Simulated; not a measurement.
# C_P in AlP (F-43m), charge −1, part 2 of 2

Aim: the structure, spin and electronic states of C_P in AlP (F-43m) with charge −1. The model is a cell of 64 host atoms with 1 P taken out and 1 C put in.

Plane-wave PAW DFT, PBEsol; relaxation and single points of a defect supercell at fixed charge in a uniform background.

So far: The starting structure; Relaxation, PBEsol.

## (3) Single point on the relaxed structure

Level of this step: plane-wave PAW DFT, PBEsol; single point of a charged defect supercell on the structure relaxed with PBEsol.

The relaxed structure is kept and the sampling changed to a 2×2×2 shifted mesh. This run also reports how far each state near the gap is spread.

The sampling is now a 2×2×2 shifted mesh.

Input file qm1.point/input.yaml:

```yaml
crystal:
  checkpoint: "../qm1.relax_smeared.run"
  host: checkpoint
total_charge: -1
basis:
  ecutwfc: 420
  xc_grid: 2
hamiltonian:
  xc: pbesol
kpoints:
  mp_grid: { grid: [2, 2, 2], shift: [0.5, 0.5, 0.5] }
scf:
  occupations: { method: fermi_dirac, width: 0.01 }
  max_iter: 80
output:
  forces: true
  eigenvalues: true
  charged_corrections:
    epsilon: 8.28
    static_epsilon: 10.4
    defect_position: [0.375, 0.375, 0.375]
  eigenstates: { localisation: true }
  populations: true
  band_densities: [{ bands: [v1, v1] }, { bands: [c1, c1] }]
  write_density: true
  write_potential: true
  volumetric_format: npy
checkpoint:
  read: "../qm1.relax_smeared.run"
  write: "../qm1.point.run"
  compress: false
  write_wavefunctions: false
  write_every: 100000
```

Started as:

```console
$ dft run input.yaml --threads 4 --pin off --max-ram 7536MiB --backend cpu --events-out ev --progress --plain --runs-dir out
```

Numbers of over 12 decimals in the logs are rounded to 6 here.

The log of the run:

```text
[...]
crystal.checkpoint: the structure is that of <dir>, a `relax` run, at its step 5: its result, under pbesol at a charge of -1 e; 64 atoms read, 0 with a starting moment; crystal.structure_sha256 for this input is
[...]
Crystal: 64 atoms, lattice volume = 1309.339 Å³
Basis set: ecut = 420 eV, 25677 PW (Γ), exchange–correlation on 150×150×150 points (8 copies of the dense FFT grid, shifted against one another)
Bands: 192, of which v1, the nominal top of the filled ones, is band 128 counted from 1 (127 counted from 0)
Symmetry: 1 space group operations
[...]
k-points: 4 of 8 (time reversal used)
[...]
Stability of the state it starts from, as read at its close in the unpolarized treatment: not read negative (Ritz values of 1 − χ₀K, real part plus size of imaginary part, from 1.1 to 1.4, by its mixing steps under no symmetry)
[...]
iter 1 solved again at ethr=3.98e-5 eV; its pass at ethr=3.10e-3 eV (dr2=1.02e-1 eV) is discarded
[...]
SCF iter   7: F=-40002.664425 eV  HF=-40002.664426 eV  |F-HF|=1.67e-8  |Δ(HF+E_count)|=   1.30e-7  Δρ=1.80e-6  dr2=4.33e-8  ethr=3.91e-11  ⟨swp⟩=15.2  Hψ=6627  notcnv=0
SCF 1 converged in 7 iterations: F = -40002.664425 eV  dr2 = 4.33e-8
[...]
SCF converged after 7 iterations
Free energy (F): -40002.664425 eV
[...]
Internal energy: -40002.664425 eV  (E = F + TS)
E sigma→0 (E₀):  -40002.664425 eV
Fermi energy:    5.762495 eV
[...]
--- Forces (eV/Å), atoms counted from 1 ---
  atom   1  Al    -0.00203258    -0.00208942     0.00125371
  atom   2  Al    -0.01128845    -0.00467518     0.00558578
  [... 2 atoms left out ...]
  atom   5  P      0.01100362     0.01996390    -0.01079927
  [... 2 atoms left out ...]
  atom   8  C     -0.00019383     0.00036904     0.00043535
  [... 3 atoms left out ...]
  atom  12  Al    -0.00709302     0.00718303     0.00756902
  [... 1 atom left out ...]
  atom  14  P      0.01038688    -0.01112665     0.02004690
  atom  15  P     -0.01991124    -0.01159115    -0.01142082
  [... 3 atoms left out ...]
  atom  19  Al    -0.00623948    -0.00561396    -0.00641062
  [... 1 atom left out ...]
  atom  21  P      0.01120457    -0.01941535     0.01092346
  [... 9 atoms left out ...]
  atom  31  P      0.02063078    -0.00999815     0.01079331
  [... 2 atoms left out ...]
  atom  34  Al     0.00703876    -0.00574552     0.00668415
  [... 22 atoms left out ...]
  atom  57  Al     0.00605303     0.00678965    -0.00705876
  [... 7 atoms left out ...]
  max |Σ_I F_I| component: 9.25e-6 eV/Å
--- Charged-cell corrections in eV (Makov–Payne, q = -1.000 e, ε = 8.280 of the electrons, 10.400 with the ions) ---
[...]
E_corr1          = +0.225517  (monopole, q²α_M/2εL)
  F Makov-Payne    = n/a  (the rows are of the electrons' constant alone; dft place-levels tells what screens the charge)
[...]
--- Band table (eV) ---
[...]
[... further k-points left out ...]
--- Löwdin populations: 64 sites ---
  site symbol       q [e]
     0     Al      2.6321
     1     Al      2.6405
  [... 2 atoms left out ...]
     4      P      5.3324
  [... 2 atoms left out ...]
     7      C      5.0851
  [... 3 atoms left out ...]
    11     Al      2.4903
  [... 1 atom left out ...]
    13      P      5.3324
    14      P      5.3324
  [... 3 atoms left out ...]
    18     Al      2.4903
  [... 1 atom left out ...]
    20      P      5.3324
  [... 9 atoms left out ...]
    30      P      5.3324
  [... 2 atoms left out ...]
    33     Al      2.4903
  [... 22 atoms left out ...]
    56     Al      2.4903
  [... 7 atoms left out ...]
  spilling = 0.007285 (of n_electrons = 256.000000)
--- Band densities, each state counted as filled ---
  window                                       electrons  max residual (eV)  cut levels
  bands: [v1, v1]                               2.000000             2.9e-9           4
  bands: [c1, c1]                               2.000000             3.6e-5           4
```

Run time: 64 s. Hardware: 4 threads of Arm Neoverse V2, shared host; peak memory 4.3 GiB.

The column dr2 measures how far the density is from self-consistency, as an energy; F and HF (Harris–Foulkes) agree once it is small.

Under PBEsol at a 2×2×2 shifted mesh the largest force component on this structure is 0.02 eV/Å.

From eigenstates.tsv, first k-point; energies on the run's zero. The participation number counts the atoms that a state is spread over, of 64; bands count from 0.

```
spin  band  energy (eV)  occupation  participation  largest share on  share
both   122        4.231        2.00           49.7                P7   0.04
both   123        4.457        2.00           43.0               P31   0.05
both   124        4.457        2.00           43.0               P53   0.05
both   125        4.487        2.00           40.9               P14   0.04
both   126        4.751        2.00           49.0               P46   0.03
both   127        4.751        2.00           49.0               P31   0.03
both   128        6.774        0.00           60.8              Al34   0.02
both   129        6.774        0.00           60.8              Al19   0.02
both   130        6.838        0.00           60.9               Al9   0.02
both   131        7.503        0.00           59.1               Al1   0.03
both   132        7.514        0.00           60.3              Al35   0.02
```

Under PBEsol at the first k-point of a 2×2×2 shifted mesh, the highest filled state is spread over 49 of 64 atoms, and the lowest empty one, 2.02 eV above it, is spread over 61 of 64 atoms.

Löwdin populations of the atoms near the centre, and their excess over far atoms of the same element, which can also hold differences between inequivalent host sites (the log counts sites from 0):

```
atom  distance from the centre (Å)  electrons  excess
  C8                          0.01      5.085       -
Al12                          2.00      2.490  -0.142
Al57                          2.01      2.490  -0.142
Al19                          2.01      2.490  -0.142
Al34                          2.01      2.490  -0.142
 P14                          3.78      5.332   0.001
 P15                          3.78      5.332   0.001
  P5                          3.79      5.332   0.001
```

Smooth density of the highest filled band in the ac plane at fractional y = 0.375, through the centre, with atoms of P and C within 0.45 Å of it.

Values in units of 1e-2 Å⁻³, 13 rows by 16 columns, each cell a mean:
```
0.0 0.0 0.0 0.0 0.2 0.6 0.6 0.3 0.1 0.0 0.0 0.0 0.1 0.3 0.4 0.2
0.1 0.0 0.0 0.1 0.4 0.6 0.5 0.5 0.1 0.0 0.0 0.0 0.2 0.4 0.3 0.4
0.0 0.0 0.0 0.0 0.2 0.6 0.6 0.3 0.1 0.0 0.0 0.0 0.1 0.3 0.4 0.2
0.1 0.2 0.3 0.2 0.0 0.1 0.1 0.0 0.1 0.3 0.3 0.1 0.0 0.1 0.1 0.0
0.2 0.4 0.4 0.5 0.1 0.0 0.0 0.1 0.4 0.6 0.4 0.3 0.1 0.0 0.0 0.0
0.2 0.6 0.5 0.4 0.1 0.0 0.0 0.0 0.3 0.5 0.6 0.4 0.1 0.0 0.0 0.0
0.1 0.2 0.2 0.1 0.1 0.1 0.2 0.1 0.1 0.2 0.2 0.1 0.1 0.2 0.3 0.1
0.1 0.0 0.0 0.0 0.2 0.9 1.1 0.3 0.0 0.0 0.0 0.0 0.4 0.6 0.6 0.5
0.1 0.0 0.0 0.0 0.2 0.9 1.1 0.3 0.0 0.0 0.0 0.0 0.4 0.7 0.6 0.5
0.1 0.1 0.2 0.1 0.1 0.1 0.2 0.1 0.1 0.2 0.2 0.1 0.1 0.2 0.3 0.1
0.2 0.6 0.5 0.4 0.1 0.0 0.0 0.0 0.3 0.5 0.6 0.4 0.1 0.0 0.0 0.0
0.2 0.4 0.4 0.5 0.1 0.0 0.0 0.1 0.4 0.6 0.4 0.4 0.1 0.0 0.0 0.0
0.1 0.2 0.4 0.2 0.0 0.1 0.1 0.0 0.1 0.4 0.3 0.1 0.0 0.0 0.1 0.0
```
Columns run along a (10.9 Å), rows up along c (10.9 Å). Atoms in or near the plane, at fractional coordinates: P at (0.13, 0.13), C at (0.38, 0.37), P at (0.13, 0.62), P at (0.38, 0.87), P at (0.62, 0.13), P at (0.88, 0.37), P at (0.62, 0.62), P at (0.88, 0.87).

Smooth density of the lowest empty band in the ac plane at fractional y = 0.375, through the centre, with atoms of P and C within 0.45 Å of it.

Ten steps, logarithmic in the rise over the least value, from '0' (0.17 × 1e-3 Å⁻³) to '9' (4.68 × 1e-3 Å⁻³), each cell a mean:
```
7889988766788767788988877778777
8999999876666667899999887666667
8999999987622678999999988740578
8999999887644678999999987644567
8899998876677667899999887677667
7788887767788766778888777788877
6567775568899876557776578899988
7567875678999987667875678999998
8776578789999998787568789999998
8776577789999998776677788999998
6567875689999997657875578999998
6567876678999887667876567888887
7788988776777767889988766778776
8899999975455468999999887666667
8999999986555578999999988740578
8999999986455468999999887754577
7889999875566567899998876677666
6778887777888877788887666788876
6467875578999987557875568899987
7667776789999998667776678999998
8786378889999998886368789999998
7777777789999988777777788999998
7557875578999987557875578999998
6677876667888876667877677888887
```
Columns run along a (10.9 Å), rows up along c (10.9 Å). Atoms in or near the plane, at fractional coordinates: P at (0.13, 0.13), C at (0.38, 0.37), P at (0.13, 0.62), P at (0.38, 0.87), P at (0.62, 0.13), P at (0.88, 0.37), P at (0.62, 0.62), P at (0.88, 0.87).

Electrostatic potential energy in the ac plane at fractional y = 0.375, through the centre, with atoms of P and C within 0.45 Å of it. With pseudopotentials it is smooth inside the atoms' cores, unlike the true potential.

Ten even steps from '0' (-58 eV) to '9' (9 eV), each cell a mean:
```
9999999999988999999999999988999
9999999998633689999999999743579
9999999997200389999999998500059
9999999997300489999999998510169
9999999999766899999999999876789
9999999999999999999999999999999
9999999999999999999999999999999
9975468999999999985458999999999
9840016999999999950005999999999
9850016999999999961015999999999
9986568999999999986568999999999
9999999999999999999999999999999
9999999999999999999999999998999
9999999999866899999999999743589
9999999999400699999999998500059
9999999999622799999999998510269
9999999999988999999999999866789
9999999999999999999999999999999
9998889999999999998889999999999
9973248999999999974247999999999
9840016999999999850005899999999
9851027999999999962026999999999
9987679999999999987678999999999
9999999999999999999999999999999
```
Columns run along a (10.9 Å; values clipped at the 3rd and 97th percentile), rows up along c (10.9 Å). Atoms in or near the plane, at fractional coordinates: P at (0.13, 0.13), C at (0.38, 0.37), P at (0.13, 0.62), P at (0.38, 0.87), P at (0.62, 0.13), P at (0.88, 0.37), P at (0.62, 0.62), P at (0.88, 0.87).

From the caveats of place-levels on the PBEsol run of this state at a 2×2×2 shifted mesh, each cut to its opening words:

- charge −1: it parts from the run at its places by a charge that spreads by about 4.7 Å along one vector (1.9 Å or more is wide), by its potential at epsilon 8.28, taken [...]

## (4) What came out

```yaml
charge: −1
total_moment: none, the run has no spin polarisation
energy_gained_in_the_first_finished_relaxation_of_this_state_as_set_up: 3.43 eV, from the randomly displaced start
largest_displacement_from_the_ideal_sites: 0.36 Å
neighbours_of_c8: Al 2.01, Al 2.01, Al 2.01, Al 2.01, P 3.79, P 3.79, P 3.79, P 3.79, P 3.79, P 3.79, P 3.79, P 3.79, P 3.79, P 3.79 Å
move_of_c8_off_its_site: 0.00 Å
highest_filled_state_at_the_first_k_point: spread over 49 of 64 atoms
lowest_empty_state_at_the_first_k_point: 2.02 eV above it, spread over 61 of 64 atoms
```

In words: At charge −1 the cell relaxes by 3.43 eV from its start (a figure that depends in part on that start) in its first finished relaxation; after the last one (PBEsol) atoms stand up to 0.36 Å from the ideal sites; at the first k-point the highest filled state is spread over 49 of 64 atoms and the lowest empty one lies 2.02 eV above it. place-levels (PBEsol) holds charge −1 at 0 μB. The energy fell by 3.427 eV from the randomly displaced start; against the sites as typed, Al12 ends farthest off, by 0.36 Å, once the mean shift is taken out. Against a neutral run at the same places, place-levels reads the difference in charge as wide (4.66 Å where it is widest against the cell, wide from 1.89 Å); the carrier so read can be that of either run. Limits: PBEsol makes the gap too small and tends to spread out bound carriers.

[Logs are printed without paths, hosts, clocks, repeated set-up lines and the standing remarks that a program may print on its own settings, such as how far it seeks lower states.]

[Hosts, paths, dates, database ids (printed as entryN), source tags and the programs' standing remarks are cut or masked in the printed files.]

[A defect's name tells the site on which it was built; relaxed atoms can leave that site.]

[For some hosts the program warned that the k-mesh of the response run may be too coarse for force constants and the static dielectric constant; such warnings are not shown here.]
